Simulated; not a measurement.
# The gap of SnS2 (P-3m1): a ladder of methods and an error budget, part 3 of 3

Wanted: the gap of SnS2 (P-3m1) by functionals, hybrids and G0W0, carried to the basis limit, with what remains uncertain.

Density functionals, hybrids, G0W0, plane waves, PAW. Known limits of the many-body steps: not at the basis limit; no spin-orbit coupling; coarse k mesh.

So far. Step 12 (G0W0, 6×6×4 mesh, 435 empty bands, screening to 200 eV): Against the run with 6×6×4 mesh, 202 empty bands, screening to 120 eV, the gap moves by −0.0005 eV. Step 13 (G0W0@PBE, 6×6×2 mesh, 202 empty bands, screening to 120 …): Against the run with 6×6×4 mesh, 202 empty bands, screening to 120 eV, the gap moves by +0.03 eV. A band edge is found at another k point on this mesh.

In doubt: masses and optical values from hybrid runs of this build are listed as unsure (steps 14, 17), which bears on the screening that GW takes from such a start.

**14. G0W0@HSE06, 6×6×4 mesh, 202 empty bands, screening to 120 eV**

One-shot GW remembers its start. Another functional's orbitals and levels show by how much.

This step: G0W0 on HSE06, plane waves, PAW.

input.yaml reads:

```yaml
crystal:
  lattice:
    - [3.6456, 0.0, 0.0]
    - [-1.8228, 3.157182, 0.0]
    - [0.0, 0.0, 5.8934]
  atoms:
    - { symbol: Sn, position: [0.0, 0.0, 0.0] }
    - { symbol: S, position: [0.3333333333, 0.6666666667, 0.252241485] }
    - { symbol: S, position: [0.6666666667, 0.3333333333, 0.747758515] }
kpoints:
  mp_grid: { grid: [6, 6, 4] }
hamiltonian:
  xc: hse06
scf:
  occupations: { method: fixed }
gw:
  n_empty_bands: 202
  ecut_chi: 120
  qp_bands: [v2, c2]
  qp_kpoints: band_edges
  screening: { model: contour_deformation }
```

Run with:

```
$ dft run input.yaml --threads 3 --pin off --max-ram 92160MiB --backend cuda --events-out ev --progress --plain --runs-dir out --devices 1 --max-vram 13GiB
```

Numbers of over 12 decimals in the logs are rounded to 6 here.

Output:

```text
GPUs: using 1 of 1 available (devices: 1).
[...]
GPU FFT provider: cuFFT
GPU libraries: cuBLAS 13.8.2, cuFFT 12.4.0, cuSOLVER 12.3.4
Crystal: 3 atoms, lattice volume = 67.832 Å³
Basis set: ecut = 420 eV, 1315 PW (Γ)
Bands: 17, of which v1, the nominal top of the filled ones, is band 13 counted from 1 (12 counted from 0)
Symmetry: 12 space group operations
[...]
k-points: 24 of 144
[...]
1    14      9.5011   -11.7930    -3.6238   -15.6055  0.8007     9.6902     9.6899  root
     1    15     10.6156    -7.7363    -4.0078   -11.8296  0.8152    10.7013    10.7012  root
[...]
23    12      5.5426   -18.2651     1.9526   -16.1512  0.7671     5.3810     5.3813  root
    23    13      5.5426   -18.2651     1.9526   -16.1512  0.7671     5.3810     5.3813  root
    23    14      9.9386   -11.5529    -3.8876   -15.7048  0.7789    10.2039    10.2029  root
    23    15     12.2495    -7.4250    -4.1920   -11.6911  0.7983    12.3235    12.3235  root
[key lines of the parts left out:]
Free energy (F): -7834.637971 eV
Fermi energy:    5.883927 eV
```

Wall time 56 s (1 × NVIDIA H100 80GB HBM3 (shared by 6 runs) with 3 threads of AMD EPYC 7R13 (Zen 3), shared host); peak memory 1.6 GiB.

This step gave:

```yaml
bands_summed: 215
rpa_eps_infinity_on_this_mesh_eigenvalues: 4.692, 6.546, 6.546
plane_waves_in_the_screening_matrix: 197
g0w0_gap_on_the_mesh: 2.672 eV
k_of_the_valence_top: 0, 0, 0
k_of_the_conduction_bottom: 0, -0.5, 0.25
starting_gap_on_the_mesh: 2.321 eV
least_direct_g0w0_gap_on_the_computed_points: 3.081 eV
```

Against the run with 6×6×4 mesh, 202 empty bands, screening to 120 eV on PBE, the gap moves by +0.42 eV, while the start moved by +0.87 eV.

**15. G0W0@PBE, 6×6×4 mesh, 202 empty bands, screening to 120 eV, plasmon pole**

A plasmon pole stands in for the full frequency dependence of the screening; this run shows what that costs in accuracy.

This step: G0W0 on PBE, plane waves, PAW.

Changes to input.yaml since step 14:

```diff
@@ -12,3 +12,3 @@
 hamiltonian:
-  xc: hse06
+  xc: pbe
 scf:
@@ -20,2 +20,2 @@
   qp_kpoints: band_edges
-  screening: { model: contour_deformation }
+  screening: { model: godby_needs }
```

Output:

```text
GPUs: using 1 of 1 available (devices: 1).
[...]
GPU FFT provider: cuFFT
GPU libraries: cuBLAS 13.8.2, cuFFT 12.4.0, cuSOLVER 12.3.4
Crystal: 3 atoms, lattice volume = 67.832 Å³
Basis set: ecut = 420 eV, 1315 PW (Γ)
Bands: 17, of which v1, the nominal top of the filled ones, is band 13 counted from 1 (12 counted from 0)
Symmetry: 12 space group operations
[...]
k-points: 24 of 144
[...]
1    15     10.2753    -7.9555    -4.1444   -12.3630  0.8053    10.5383    10.5385  root
[...]
23    12      6.1881   -18.2315     2.1604   -15.5682  0.7648     5.6836     5.6852  root
    23    13      6.1881   -18.2315     2.1604   -15.5682  0.7648     5.6836     5.6852  root
    23    14      9.5320   -11.8486    -3.8777   -16.2970  0.7771    10.1032    10.1027  root
    23    15     11.8056    -7.6780    -4.3702   -12.3767  0.8017    12.1356    12.1341  root
[key lines of the parts left out:]
SCF converged after 7 iterations
Free energy (F): -7829.408598 eV
Fermi energy:    6.525450 eV
```

Elapsed: 53 s, on 1 × NVIDIA H100 80GB HBM3 (shared by 6 runs) with 3 threads; peak memory 1.7 GiB; 97 s of CPU time.

Numbers from this step:

```
bands summed                                 : 215
plasmon-pole fit frequency                   : 22.99 eV
RPA ε∞ on this mesh (eigenvalues)            : 6.073, 8.598, 8.598
plane waves in the screening matrix          : 197
G0W0 gap on the mesh                         : 2.287 eV
k of the valence top                         : 0, 0, 0
k of the conduction bottom                   : 0, -0.5, 0.25
starting gap on the mesh                     : 1.453 eV
least direct G0W0 gap on the computed points : 2.716 eV
```

Against the run with 6×6×4 mesh, 202 empty bands, screening to 120 eV, the gap moves by +0.03 eV.

**16. G0W0@PBE, 6×6×4 mesh, 202 empty bands, screening to 120 eV, hard PAW files**

Other atomic data (hard PAW) test the pseudisation: the cutoff goes from 420 to 640 eV and the valence electrons from 26 to 34, which opens shells that were frozen.

Changes to input.yaml since step 15:

```diff
@@ -13,2 +13,3 @@
   xc: pbe
+  pseudopotentials: { kind: paw, source: dft }
 scf:
@@ -20,2 +21,2 @@
   qp_kpoints: band_edges
-  screening: { model: godby_needs }
+  screening: { model: contour_deformation }
```

Output:

```text
GPUs: using 1 of 1 available (devices: 1).
[...]
GPU FFT provider: cuFFT
GPU libraries: cuBLAS 13.8.2, cuFFT 12.4.0, cuSOLVER 12.3.4
Crystal: 3 atoms, lattice volume = 67.832 Å³
Basis set: ecut = 640 eV, 2539 PW (Γ)
Bands: 21, of which v1, the nominal top of the filled ones, is band 17 counted from 1 (16 counted from 0)
Symmetry: 12 space group operations
[...]
k-points: 24 of 144
[...]
1    19     11.1480    -7.9456    -4.1732   -12.3523  0.7889    11.3824    11.3815  root
[...]
23    16      7.0601   -18.2310     2.1395   -15.5672  0.7313     6.5295     6.5357  root
    23    17      7.0601   -18.2310     2.1395   -15.5672  0.7313     6.5295     6.5357  root
    23    18     10.4047   -11.8494    -4.0106   -16.3006  0.7406    10.8510    10.8453  root
    23    19     12.6789    -7.6654    -4.4074   -12.3641  0.7838    12.9716    12.9701  root
[key lines of the parts left out:]
SCF converged after 8 iterations
Free energy (F): -11530.384732 eV
Fermi energy:    7.397212 eV
```

Wall time 23 s (1 × NVIDIA H100 80GB HBM3 (shared by 6 runs) with 3 threads); peak memory 1.5 GiB.

Numbers from this step:

```
bands summed                                 : 219
RPA ε∞ on this mesh (eigenvalues)            : 6.071, 8.598, 8.598
plane waves in the screening matrix          : 197
G0W0 gap on the mesh                         : 2.259 eV
k of the valence top                         : 0, 0, 0
k of the conduction bottom                   : 0, -0.5, 0.25
starting gap on the mesh                     : 1.454 eV
least direct G0W0 gap on the computed points : 2.662 eV
```

Against the run with 6×6×4 mesh, 202 empty bands, screening to 120 eV, the gap moves by +0.007 eV.

**17. G0W0@PBE0, 6×6×4 mesh, 202 empty bands, screening to 120 eV**

This step: G0W0 on PBE0, plane waves, PAW.

Changes to input.yaml since step 16:

```diff
@@ -12,4 +12,3 @@
 hamiltonian:
-  xc: pbe
-  pseudopotentials: { kind: paw, source: dft }
+  xc: pbe0
 scf:
```

Output:

```text
GPUs: using 1 of 1 available (devices: 1).
[...]
GPU FFT provider: cuFFT
GPU libraries: cuBLAS 13.8.2, cuFFT 12.4.0, cuSOLVER 12.3.4
Crystal: 3 atoms, lattice volume = 67.832 Å³
Basis set: ecut = 420 eV, 1315 PW (Γ)
Bands: 17, of which v1, the nominal top of the filled ones, is band 13 counted from 1 (12 counted from 0)
Symmetry: 12 space group operations
[...]
k-points: 24 of 144
[...]
1    14      9.8221   -11.7542    -3.5611   -15.2676  0.8145     9.7744     9.7743  root
     1    15     10.9495    -7.7286    -3.9142   -11.4926  0.8272    10.7996    10.7994  root
[...]
23    12      5.1714   -18.2769     1.8490   -16.5275  0.7837     5.2709     5.2710  root
    23    13      5.1714   -18.2769     1.8490   -16.5275  0.7837     5.2709     5.2710  root
    23    14     10.3149   -11.5401    -3.7854   -15.3210  0.7962    10.3104    10.3104  root
    23    15     12.6011    -7.4071    -4.0755   -11.3230  0.8112    12.4417    12.4415  root
[key lines of the parts left out:]
Free energy (F): -7834.275298 eV
Fermi energy:    5.514822 eV
```

Elapsed: 44 s, on 1 × NVIDIA H100 80GB HBM3 (shared by 6 runs) with 3 threads; peak memory 1.6 GiB; 49 s of CPU time.

This step gave:

* bands summed: 215
* RPA ε∞ on this mesh (eigenvalues): 4.294, 5.883, 5.883
* plane waves in the screening matrix: 197
* G0W0 gap on the mesh: 2.852 eV
* k of the valence top: 0, 0.1667, -0.25
* k of the conduction bottom: 0, -0.5, 0.25
* starting gap on the mesh: 3.020 eV
* least direct G0W0 gap on the computed points: 3.261 eV

Against the run with 6×6×4 mesh, 202 empty bands, screening to 120 eV on HSE06, the gap moves by +0.18 eV, while the start moved by +0.70 eV.

**18. The ladder**

Times are wall times on 1 × NVIDIA H100 80GB HBM3 (shared by 6 runs) with 3 threads of AMD EPYC 7R13 (Zen 3), shared host, good to a factor of about two. G0W0 rows are gaps on the mesh, lowered by the amount that the mesh misses the start's edges, a rough step that assumes the same correction there.

```csv
level,gap (eV),least direct gap (eV),time
PBE,1.38,1.88,8.5 s
LDA,1.19,1.68,5.5 s
PBEsol,1.29,1.80,4.3 s
PBE+SOC,1.38,1.89,14 s
HSE06,2.24,2.73,35 s
PBE0,2.94,3.43,21 s
DDH-PBE0,2.16,2.66,45 s
G0W0@PBE (71 empty bands),2.14,-,21 s
G0W0@PBE (202 empty bands),2.18,-,32 s
G0W0@PBE (435 empty bands),2.18,-,60 s
"G0W0@PBE (202 empty bands, 6×6×2)",2.19,-,12 s
G0W0@HSE06 (202 empty bands),2.59,-,56 s
"G0W0@PBE (202 empty bands, plasmon pole)",2.22,-,53 s
"G0W0@PBE (202 empty bands, hard PAW)",2.19,-,23 s
G0W0@PBE0 (202 empty bands),2.77,-,44 s
```

**19. Adding up the best estimate**

```csv
term,eV,running total (eV)
"G0W0 on the mesh, top rung",2.251,2.251
"to the limit, by a line in one over the bands through the two top rungs",−0.0004,2.251
band edges off the mesh,−0.071,2.180
"spin-orbit change, from PBE",+0.0005,2.180
```

Changes that are not added in, each against a run with equal bands and cutoff:

```csv
change,eV
start HSE06,+0.42
plasmon pole in place of full frequency,+0.03
hard PAW files,+0.01
start PBE0,+0.60
```

**20. What came out**

```
PBE gap                                        : 1.38 eV, indirect
HSE06                                          : 2.24 eV
PBE0                                           : 2.94 eV
DDH-PBE0                                       : 2.16 eV
G0W0, top rung on the mesh                     : 2.25 eV
best estimate, G0W0@PBE with spin-orbit change : 2.18 eV
GW settings of the top rung                    : 6×6×4 mesh, 435 empty bands, screening to 200 eV
known limits                                   : one-shot GW, static lattice
```

In words: The best estimate for G0W0@PBE is 2.18 eV, indirect by PBE+SOC, against 1.38 eV at the start (both with spin-orbit coupling). The pair of rungs below gives a limit +0.02 eV away. The term for edges off the mesh assumes that the correction there equals that on the mesh, which is rough. Of the changes left open the largest, +0.60 eV, comes from starting at PBE0. Among the functionals DDH-PBE0 comes nearest: −0.02 eV from the estimate. HSE06 is about as near. That ranking leans on the start chosen for G0W0. The RPA ε∞ on the GW mesh averages 7.8 against 7.8 from perturbation theory, which takes a denser mesh of its own and holds the xc response as well. All runs took 8 min, 63 % of it in G0W0.

[Paths, hosts, dates, memory and timing lines, banners, echoed tables and standing remarks are left out of the program output.]

[Logs are printed without paths, hosts, clocks, repeated set-up lines and the standing remarks that a program may print on its own settings, such as how far it seeks lower states.]

[Runs of the session that timed out or met a known fault of the program may be left out.]

[Cells called generated may have been cut or substituted from an entry of the Crystallography Open Database or the Materials Project.]

[Hosts, paths, dates, database ids (printed as entryN), source tags and the programs' standing remarks are cut or masked in the printed files.]
